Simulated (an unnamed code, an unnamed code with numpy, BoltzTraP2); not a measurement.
# CuCl: |S| of holes against n = N_ionised, fitted and tested on a withheld row

System: CuCl, 1 Cu and 1 Cl in the cell, space group F-43m. Cell as run: a = 3.682, b = 3.682, c = 3.682 Å, angles 60.0, 60.0, 60.0°, 2 atoms. From the study “What limits the mobility in CuCl”.

Method: DFT LDA, scalar-relativistic, plane waves, PAW (unnamed code). Settings shared by all rows: cutoff 420 eV. The relaxation-time mobilities include in-scattering, computed again from the inputs after a first pass without it. The continuum model cannot tell whether a carrier traps itself on a few atoms, as holes do in many halides and oxides. Two models stand side by side: the polaron model dresses the carrier and counts polar modes alone, while the relaxation-time model keeps the bare mass and adds acoustic and impurity scattering, so their mobilities need not agree. Hellwarth's formula also reads low where kT is well under the phonon energy, by about 3kT/2ħω. These are closed-form models on parabolic, isotropic bands, good for trends.

Parabolic valleys; elastic rates added, polar scattering with in-scattering (Rode's ladder).

The table, with one value held back:

| n = N_ionised (cm⁻³) | \|S\| of holes (μV/K) |
| --- | --- |
| 1.000e15 | 1230 |
| 1.000e16 | 1033 |
| 1.000e17 | ? |
| 1.000e18 | 656 |
| 1.000e19 | 474 |
| 1.000e20 | 266 |

Q: Choose a law, fit it, and give the withheld |S| of holes (n = N_ionised = 1.000e17 cm⁻³).

**Law.** For a non-degenerate semiconductor the Seebeck coefficient moves by (k/e) ln 10 = 198 μV/K for each decade of carriers, a straight line in log10 n. Only rows with |S| over 200 μV/K (a picked bound, near the onset of degeneracy) and past any maximum of |S| are used. In symbols, S = c0 + c1 log10 n, with |S| of holes in μV/K.

**Fit.** Least squares on 5 rows: the means are 17.6 for log10 n and 731.8 for the value; the sums about the means are Sxx = 17.2 and Sxy = -3286.4. So c1 = Sxy/Sxx = -191.07 and c0 = 731.8 − c1 × 17.6 = 4094.63.

| n = N_ionised (cm⁻³) | log10 n | computed | fit | computed − fit |
| --- | --- | --- | --- | --- |
| 1.000e15 | 15 | 1230 | 1228.6 | 1.4 |
| 1.000e16 | 16 | 1033 | 1037.5 | -4.5 |
| 1.000e18 | 18 | 656 | 655.4 | 0.6 |
| 1.000e19 | 19 | 474 | 464.3 | 9.7 |
| 1.000e20 | 20 | 266 | 273.2 | -7.2 |

The slope is -191 μV/K a decade, 96 % of the non-degenerate 198.

**Prediction.** At n = N_ionised = 1.000e17 cm⁻³, log10 n = 17, so the law predicts 846.4 μV/K. The computed value is 839 μV/K, 7.4 below the prediction (0.9 % of it). The row lies between fitted rows, so this is an interpolation. The miss is 1.3 times the rms residual of the fit, 5.8.

Measured cost of this study's runs, whether or not they are used above (LDA, CuCl, 2 atoms), all on 2 threads of Arm Neoverse V2, shared host:

| program | run | k-mesh | cutoff | dense mesh | runs | wall time |
| --- | --- | --- | --- | --- | --- | --- |
| unnamed code | SCF | 6×6×6 | 420 eV | – | 1 | 1.7 s |
| unnamed code | cell relaxation | 12×12×12 | 420 eV | – | 1 | 47 s |
| unnamed code | cell relaxation | 9×9×9 | 420 eV | – | 2 | 6.7 to 14 s each |
| unnamed code | SCF, dense-mesh levels and bands, from a saved state | 9×9×9 | 420 eV | 14×14×14 | 1 | 9.8 s |
| unnamed code | SCF and states at listed k-points, from a saved state | 9×9×9 | 420 eV | – | 1 | 5.4 s |
| BoltzTraP2 | BoltzTraP2 interpolation and integration | – | – | 14×14×14 | 1 | 4.7 s |
| unnamed code | relaxation of atoms and states at listed k-points | 8×8×8 | 420 eV | – | 6 | 2.8 to 46 s each |
| unnamed code | SCF | 8×8×8 | 420 eV | – | 1 | 1.9 s |
| unnamed code | DFPT phonons | 9×9×9 | 420 eV | – | 1 | 95 s |

[Hosts, paths, dates, database ids (printed as entryN), source tags and the programs' standing remarks are cut or masked in the printed files.]
